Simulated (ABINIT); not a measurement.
# Barium (Im-3m): electron-phonon coupling, part 3 of 5

How strong is the electron-phonon coupling in Barium (Im-3m)?

ABINIT 10.8.3; DFT LDA, scalar-relativistic, plane waves, PseudoDojo norm-conserving pseudopotentials.

So far. Step 3 (Relaxation): The volume changes by -13.9 % in this run and stands -13.9 % from the first cell. The relaxed cell has a = 4.769 Å (conventional setting).

The database entry behind the starting cell differs from later determinations by our own check (0.1 to 0.3 % short, probably kX units), so it need not match the best structure at ambient conditions.

## (7) Dispersion

anaddb transforms the dynamical matrices to force constants and back along the path; points of the mesh come back as solved, but for the sum rule and, in polar crystals, the LO-TO term at Γ; the rest is interpolation.

Contents of anaddb.abi:

```
ddb_filepath "all_DDB"
output_file "anaddb.abo"
outdata_prefix "anaddb"
ifcflag 1
ngqpt 4 4 4
nqshft 1
q1shft 0.0 0.0 0.0
asr 1
chneut 0
dipdip 0
dipquad 0
quadquad 0
enunit 0
eivec 0
nph1l 62
qph1l 
    0.0 0.0 0.0 1.0
    0.05 -0.05 0.05 1.0
    0.1 -0.1 0.1 1.0
    0.15 -0.15 0.15 1.0
    0.2 -0.2 0.2 1.0
    0.25 -0.25 0.25 1.0
    0.3 -0.3 0.3 1.0
    0.35 -0.35 0.35 1.0
    0.4 -0.4 0.4 1.0
    0.45 -0.45 0.45 1.0
    0.5 -0.5 0.5 1.0
    0.45 -0.45 0.5 1.0
    0.4 -0.4 0.5 1.0
    0.35 -0.35 0.5 1.0
    0.3 -0.3 0.5 1.0
    0.25 -0.25 0.5 1.0
    0.2 -0.2 0.5 1.0
    0.15 -0.15 0.5 1.0
    0.1 -0.1 0.5 1.0
    0.05 -0.05 0.5 1.0
    0.0 0.0 0.5 1.0
    0.0 0.0 0.45 1.0
    0.0 0.0 0.4 1.0
    0.0 0.0 0.35 1.0
    0.0 0.0 0.3 1.0
    0.0 0.0 0.25 1.0
    0.0 0.0 0.2 1.0
    0.0 0.0 0.15 1.0
    0.0 0.0 0.1 1.0
    0.0 0.0 0.05 1.0
    0.0 0.0 0.0 1.0
    0.025 0.025 0.025 1.0
    0.05 0.05 0.05 1.0
    0.075 0.075 0.075 1.0
    0.1 0.1 0.1 1.0
    0.125 0.125 0.125 1.0
    0.15 0.15 0.15 1.0
    0.175 0.175 0.175 1.0
    0.2 0.2 0.2 1.0
    0.225 0.225 0.225 1.0
    0.25 0.25 0.25 1.0
    0.275 0.175 0.275 1.0
    0.3 0.1 0.3 1.0
    0.325 0.025 0.325 1.0
    0.35 -0.05 0.35 1.0
    0.375 -0.125 0.375 1.0
    0.4 -0.2 0.4 1.0
    0.425 -0.275 0.425 1.0
    0.45 -0.35 0.45 1.0
    0.475 -0.425 0.475 1.0
    0.5 -0.5 0.5 1.0
    0.25 0.25 0.25 1.0
    0.225 0.225 0.275 1.0
    0.2 0.2 0.3 1.0
    0.175 0.175 0.325 1.0
    0.15 0.15 0.35 1.0
    0.125 0.125 0.375 1.0
    0.1 0.1 0.4 1.0
    0.075 0.075 0.425 1.0
    0.05 0.05 0.45 1.0
    0.025 0.025 0.475 1.0
    0.0 0.0 0.5 1.0
```

Contents of mrgddb.in:

```
all_DDB
merged
8
dfpt_gammao_DDB
dfpt_qo_DS1_DDB
dfpt_qo_DS2_DDB
dfpt_qo_DS3_DDB
dfpt_qo_DS4_DDB
dfpt_qo_DS5_DDB
dfpt_qo_DS6_DDB
dfpt_qo_DS7_DDB
```

Command:

```console
$ mrgddb < mrgddb.in > mrgddb.log
$ OMP_NUM_THREADS=1 anaddb anaddb.abi > anaddb.log
```

Numbers of over 12 decimals in the logs are rounded to 6 here.

anaddb.abo, the main output file:

```text
[banners, grids, parts of the stress and lines that vanish by symmetry left out]
-outvars_anaddb: echo values of input variables ----------------------

 Flags :
[...]
Phonon wavevector (reduced coordinates) :  0.00000  0.00000  0.00000
 Phonon energies in Hartree :
[...]
Phonon frequencies in cm-1    :
-  0.000000E+00  0.000000E+00  0.000000E+00
[...]
Phonon wavevector (reduced coordinates) :  0.05000 -0.05000  0.05000
 Phonon energies in Hartree :
[...]
Phonon frequencies in cm-1    :
-  1.103309E+01  1.103309E+01  1.255435E+01
[...]
Phonon wavevector (reduced coordinates) :  0.10000 -0.10000  0.10000
 Phonon energies in Hartree :
[...]
Phonon frequencies in cm-1    :
-  2.222761E+01  2.222761E+01  2.441475E+01
[...]
Phonon wavevector (reduced coordinates) :  0.15000 -0.15000  0.15000
 Phonon energies in Hartree :
[...]
Phonon frequencies in cm-1    :
-  3.328407E+01  3.328407E+01  3.497427E+01
  Phonon wavevector (reduced coordinates) :  0.20000 -0.20000  0.20000
 Phonon energies in Hartree :
[...]
Phonon frequencies in cm-1    :
-  4.352029E+01  4.352029E+01  4.390708E+01
  Phonon wavevector (reduced coordinates) :  0.25000 -0.25000  0.25000
 Phonon energies in Hartree :
[...]
Phonon frequencies in cm-1    :
-  5.137423E+01  5.235898E+01  5.235898E+01
  Phonon wavevector (reduced coordinates) :  0.30000 -0.30000  0.30000
 Phonon energies in Hartree :
[...]
Phonon frequencies in cm-1    :
-  5.795407E+01  5.969565E+01  5.969565E+01
  Phonon wavevector (reduced coordinates) :  0.35000 -0.35000  0.35000
 Phonon energies in Hartree :
[...]
Phonon frequencies in cm-1    :
-  6.413271E+01  6.577381E+01  6.577381E+01
  Phonon wavevector (reduced coordinates) :  0.40000 -0.40000  0.40000
 Phonon energies in Hartree :
[...]
Phonon frequencies in cm-1    :
-  6.971141E+01  7.068508E+01  7.068508E+01
  Phonon wavevector (reduced coordinates) :  0.45000 -0.45000  0.45000
 Phonon energies in Hartree :
[...]
Phonon frequencies in cm-1    :
-  7.376922E+01  7.405119E+01  7.405119E+01
  Phonon wavevector (reduced coordinates) :  0.50000 -0.50000  0.50000
 Phonon energies in Hartree :
[...]
Phonon frequencies in cm-1    :
-  7.526964E+01  7.526964E+01  7.526964E+01
  Phonon wavevector (reduced coordinates) :  0.45000 -0.45000  0.50000
 Phonon energies in Hartree :
[...]
Phonon frequencies in cm-1    :
-  7.383442E+01  7.465471E+01  7.532898E+01
  Phonon wavevector (reduced coordinates) :  0.40000 -0.40000  0.50000
 Phonon energies in Hartree :
[...]
Phonon frequencies in cm-1    :
-  6.969096E+01  7.290255E+01  7.554921E+01
  Phonon wavevector (reduced coordinates) :  0.35000 -0.35000  0.50000
 Phonon energies in Hartree :
[...]
Phonon frequencies in cm-1    :
-  6.330793E+01  7.026151E+01  7.602816E+01
[...]
Phonon wavevector (reduced coordinates) :  0.17500  0.17500  0.32500
 Phonon energies in Hartree :
[...]
Phonon frequencies in cm-1    :
-  5.089422E+01  6.054942E+01  7.083181E+01
  Phonon wavevector (reduced coordinates) :  0.15000  0.15000  0.35000
 Phonon energies in Hartree :
[...]
Phonon frequencies in cm-1    :
-  4.649495E+01  5.946073E+01  7.354874E+01
  Phonon wavevector (reduced coordinates) :  0.12500  0.12500  0.37500
 Phonon energies in Hartree :
[...]
Phonon frequencies in cm-1    :
-  4.176996E+01  5.809659E+01  7.610718E+01
  Phonon wavevector (reduced coordinates) :  0.10000  0.10000  0.40000
 Phonon energies in Hartree :
[...]
Phonon frequencies in cm-1    :
-  3.685950E+01  5.655543E+01  7.842497E+01
  Phonon wavevector (reduced coordinates) :  0.07500  0.07500  0.42500
 Phonon energies in Hartree :
[...]
Phonon frequencies in cm-1    :
-  3.203025E+01  5.500095E+01  8.039472E+01
  Phonon wavevector (reduced coordinates) :  0.05000  0.05000  0.45000
 Phonon energies in Hartree :
[...]
Phonon frequencies in cm-1    :
-  2.772932E+01  5.364722E+01  8.190353E+01
  Phonon wavevector (reduced coordinates) :  0.02500  0.02500  0.47500
 Phonon energies in Hartree :
[...]
Phonon frequencies in cm-1    :
-  2.462363E+01  5.271793E+01  8.285329E+01
  Phonon wavevector (reduced coordinates) :  0.00000  0.00000  0.50000
 Phonon energies in Hartree :
[...]
Phonon frequencies in cm-1    :
-  2.346622E+01  5.238627E+01  8.317767E+01
-
```

Elapsed: 0.88 s, on 1 thread of Intel Xeon Platinum 8559C (Emerald Rapids), shared host.

This step gave:

- lowest frequency on the path: 0 cm⁻¹

Anaddb. The phonon branches at the labelled points (cm⁻¹):

| point | branch 1 | branch 2 | branch 3 |
| --- | --- | --- | --- |
| Γ | 0 | 0 | 0 |
| halfway | 51 | 52 | 52 |
| H | 75 | 75 | 75 |
| halfway | 47 | 64 | 78 |
| N | 24 | 52 | 83 |
| halfway | 18 | 37 | 55 |
| Γ | 0 | 0 | 0 |
| halfway | 36 | 36 | 64 |
| P | 62 | 62 | 62 |
| halfway | 40 | 71 | 71 |
| H | 75 | 75 | 75 |
| jump to P | 62 | 62 | 62 |
| halfway | 42 | 58 | 76 |
| N | 24 | 52 | 83 |

The phonon branches as a text plot (rows in cm⁻¹):

```
     81 |                  ****                                **
     78 |               ***    *                              *
     75 |          *****                     *         ****  *
     71 |         *   **        *           * *     ***  *  *
     68 |               *                      *  **    *
     64 |        *     * *                 *     *         *
     61 |       *         *                     *          ***
     57 |       *                              *       *   *  *
     54 |     **        *  ***   *        *   *  *             **
     50 |     **              **             *              *
     47 |                *      *                 *   *      *
     43 |    *                    *      *  *      *
     40 |                 *                         **
     36 |   *                    *         *                  *
     33 |   *                      *
     29 |                         *     * *
     26 |  *               **                                  **
     23 |  *                 ****  **    *
     19 |                        *
     16 |                         * *  *
     12 | *                        * *  *
      9 |                           **
      5 |                            * *
      2 |*                            *
         Γ           H       N        Γ         P        H|P    N
```

All branches are real along the path.

## (8) Sums over the zone

Sums over the zone need many more wavevectors than were solved, so the interpolation is sampled on a dense mesh.

Contents of anaddb.abi:

```
ddb_filepath "all_DDB"
output_file "anaddb.abo"
outdata_prefix "anaddb"
ifcflag 1
ngqpt 4 4 4
nqshft 1
q1shft 0.0 0.0 0.0
asr 1
chneut 0
dipdip 0
dipquad 0
quadquad 0
prtdos 2
ng2qpt 13 13 13
dosdeltae 4.5563e-06
ntemper 11
temperinc 100.0
tempermin 0.0
```

Command:

```console
$ OMP_NUM_THREADS=1 anaddb anaddb.abi > anaddb.log
```

anaddb.abo, the main output file:

```text
[banners, grids, parts of the stress and lines that vanish by symmetry left out]
-outvars_anaddb: echo values of input variables ----------------------

 Flags :
     ifcflag         1
 Miscellaneous information :
         asr         1
      chneut         0
 Interatomic Force Constants Inputs :
      dipdip         0
     dipquad         0
    quadquad         0
      ifcana         0
      ifcout         0
 Description of grid 1 :
        brav         1
       ngqpt         4         4         4
      nqshft         1
      q1shft
                     0.00000000E+00  0.00000000E+00  0.00000000E+00
 Phonon DOS information :
   dosdeltae  4.55630000E-06
    dossmear  4.55633525E-06
 Description of grid 2 (Fourier interp. or BZ sampling):
      ng2qpt        13        13        13
      ngrids         4
      q2shft         0.00000000E+00  0.00000000E+00  0.00000000E+00

================================================================================

 read the DDB information and perform some checks

  ==== Info on the Cryst% object ====
 Real(R)+Recip(G) space primitive vectors, cartesian coordinates (Bohr,Bohr^-1):
 R(1)= -4.5062611  4.5062611  4.5062611  G(1)=  0.0000000  0.1109567  0.1109567
 R(2)=  4.5062611 -4.5062611  4.5062611  G(2)=  0.1109567  0.0000000  0.1109567
 R(3)=  4.5062611  4.5062611 -4.5062611  G(3)=  0.1109567  0.1109567  0.0000000
 Unit cell volume ucvol=  3.6602358E+02 bohr^3
 Angles (23,13,12)=  1.09471221E+02  1.09471221E+02  1.09471221E+02 degrees
 Time-reversal symmetry is present
 Reduced atomic positions [iatom, xred, symbol]:
    1)    0.0000000  0.0000000  0.0000000  Ba

 DDB file with 8 blocks has been read.

================================================================================

 Calculation of the interatomic forces

       Homogeneous q point set in the B.Z.
 Grid q points  :       64
  1)   0.00000000E+00  0.00000000E+00  0.00000000E+00
  2)   2.50000000E-01  0.00000000E+00  0.00000000E+00
  3)   5.00000000E-01  0.00000000E+00  0.00000000E+00
  4)  -2.50000000E-01  0.00000000E+00  0.00000000E+00
  5)   0.00000000E+00  2.50000000E-01  0.00000000E+00
  6)   2.50000000E-01  2.50000000E-01  0.00000000E+00
  7)   5.00000000E-01  2.50000000E-01  0.00000000E+00
  8)  -2.50000000E-01  2.50000000E-01  0.00000000E+00
  9)   0.00000000E+00  5.00000000E-01  0.00000000E+00
 10)   2.50000000E-01  5.00000000E-01  0.00000000E+00
 11)   5.00000000E-01  5.00000000E-01  0.00000000E+00
 12)  -2.50000000E-01  5.00000000E-01  0.00000000E+00
 13)   0.00000000E+00 -2.50000000E-01  0.00000000E+00
 14)   2.50000000E-01 -2.50000000E-01  0.00000000E+00
[...]
58)   2.50000000E-01  5.00000000E-01 -2.50000000E-01
 59)   5.00000000E-01  5.00000000E-01 -2.50000000E-01
 60)  -2.50000000E-01  5.00000000E-01 -2.50000000E-01
 61)   0.00000000E+00 -2.50000000E-01 -2.50000000E-01
 62)   2.50000000E-01 -2.50000000E-01 -2.50000000E-01
 63)   5.00000000E-01 -2.50000000E-01 -2.50000000E-01
 64)  -2.50000000E-01 -2.50000000E-01 -2.50000000E-01

 The interatomic forces have been obtained

================================================================================

 Calculation of phonon density of states

 Average speed of sound partial sums:     0.6978440136E-03 (at units)
-                                   =           1.5267 [km/s]

 Debye frequency from partial sums:     0.3802527190E-03 (Ha)
-                                 =     0.2501942701E+01 (THz)
-Debye temperature from partial sums:     0.1200743118E+03 (K)

 Average speed of sound:     0.5950602699E-03 (at units)
-                      =           1.3018 [km/s]

 Debye frequency from DOS:     0.3242462229E-03 (Ha)
-                        =     0.2133437659E+01 (THz)
-Debye temperature from DOS:     0.1023888591E+03 (K)

-
```

The job ended after 0.87 s (1 thread).

This step gave:

```
share of modes beyond 3i cm⁻¹ on the dense interpolated mesh : 0
zero-point energy per atom                                   : 9.8 meV
heat capacity at 300 K                                       : 24.80 J/(mol atoms K)
vibrational entropy at 300 K                                 : 61.01 J/(mol atoms K)
```

The phonon density of states has structure finer than the step of the table below, so its rows give means over 5 cm⁻¹, whole bins alone (the curve runs from -30 to 113 cm⁻¹). Peaks (cm⁻¹: height): 38.0: 0.0553, 53.0: 0.0619, 75.0: 0.125.

Tetrahedra. Table of phonon density of states by wavenumber; means over each step:

| wavenumber (cm⁻¹) | phonon density of states (1/cm⁻¹/cell) |
| --- | --- |
| -5 | 0 |
| 0 | 2.2e-5 |
| 5 | 4.6e-4 |
| 10 | 0.00180 |
| 15 | 0.00563 |
| 20 | 0.0131 |
| 25 | 0.0322 |
| 30 | 0.0432 |
| 35 | 0.0508 |
| 40 | 0.0468 |
| 45 | 0.0399 |
| 50 | 0.0461 |
| 55 | 0.0600 |
| 60 | 0.0554 |
| 65 | 0.0424 |
| 70 | 0.0492 |
| 75 | 0.0851 |
| 80 | 0.0263 |
| 85 | 5.6e-4 |
| 90 | 0 |

Harmonic thermodynamic functions per atom, summed over the density of states scaled to three modes an atom; melting is ignored. Thermodynamic functions:

| T (K) | F_vib (meV/atom) | S (J/mol-atom/K) | C_V (J/mol-atom/K) |
| --- | --- | --- | --- |
| 0 | 9.8 | 0 | 0 |
| 50 | 5.85 | 18.69 | 20.42 |
| 100 | -8.22 | 34.18 | 23.67 |
| 200 | -53.3 | 50.99 | 24.61 |
| 300 | -111.7 | 61.01 | 24.8 |
| 400 | -178.8 | 68.15 | 24.86 |
| 500 | -252.4 | 73.7 | 24.89 |
| 600 | -331.2 | 78.25 | 24.91 |
| 700 | -414.4 | 82.08 | 24.92 |
| 800 | -501.2 | 85.41 | 24.92 |
| 900 | -591.3 | 88.35 | 24.93 |
| 1000 | -684.2 | 90.97 | 24.93 |

At 300 K the heat capacity has reached 99 % of the Dulong-Petit value.

## (9) Levels on a dense mesh

The coupling is a sum over pairs of states at the Fermi level and needs a much denser mesh than the density does.

Contents of nscf.abi:

```
# bands on a dense mesh
iscf -2
getden_filepath "gso_DEN"
tolwfr 1.0d-16
nbdbuf 2
prtwf 1

# basis, mesh and filling
ecut 21.5
ngkpt 16 16 16
nshiftk 1
shiftk 0.0 0.0 0.0
istwfk *1
occopt 7
tsmear 0.01
nband 11
nstep 100
diemac 1000000.0
prtebands 0
prtgsr 0

# cell and atoms
acell 3*1.0 Angstrom
rprim 
    -2.384610702 2.384610702 2.384610702
    2.384610702 -2.384610702 2.384610702
    2.384610702 2.384610702 -2.384610702
ntypat 1
znucl 56
natom 1
typat 1
xred 
    0.0 0.0 0.0
pp_dirpath "./pseudo"
pseudos "Ba.upf"
```

Command:

```console
$ OMP_NUM_THREADS=1 mpirun -n 4 abinit nscf.abi > nscf.log
```

nscf.abo, the main output file:

```text
[banners, grids, parts of the stress and lines that vanish by symmetry left out]
- input  file    -> nscf.abi
- output file    -> nscf.abo
- root for input  files -> nscfi
[...]
Symmetries : space group Im -3 m (#229); Bravais cI (body-center cubic)
[...]
mpw =        1764          nfft =       46656          nkpt =         145
[...]
== DATASET  1 ==================================================================
[...]
cutoff_energies: {ecut:  21.5, pawecutdg:  -1.0, }
[...]
-outvars: echo values of variables after computation
            acell      1.8897261259E+00  1.8897261259E+00  1.8897261259E+00 Bohr
================================================================================
```

Run time: 18 s. Hardware: 4 MPI ranks; 70 s of CPU time.

(Part 3 of 5 ends here.)

[Host names and launcher messages were left out of these logs when they were recorded.]

[Logs are printed without paths, hosts, clocks, repeated set-up lines and the standing remarks that a program may print on its own settings, such as how far it seeks lower states.]

[Hosts, paths, dates, database ids (printed as entryN), source tags and the programs' standing remarks are cut or masked in the printed files.]
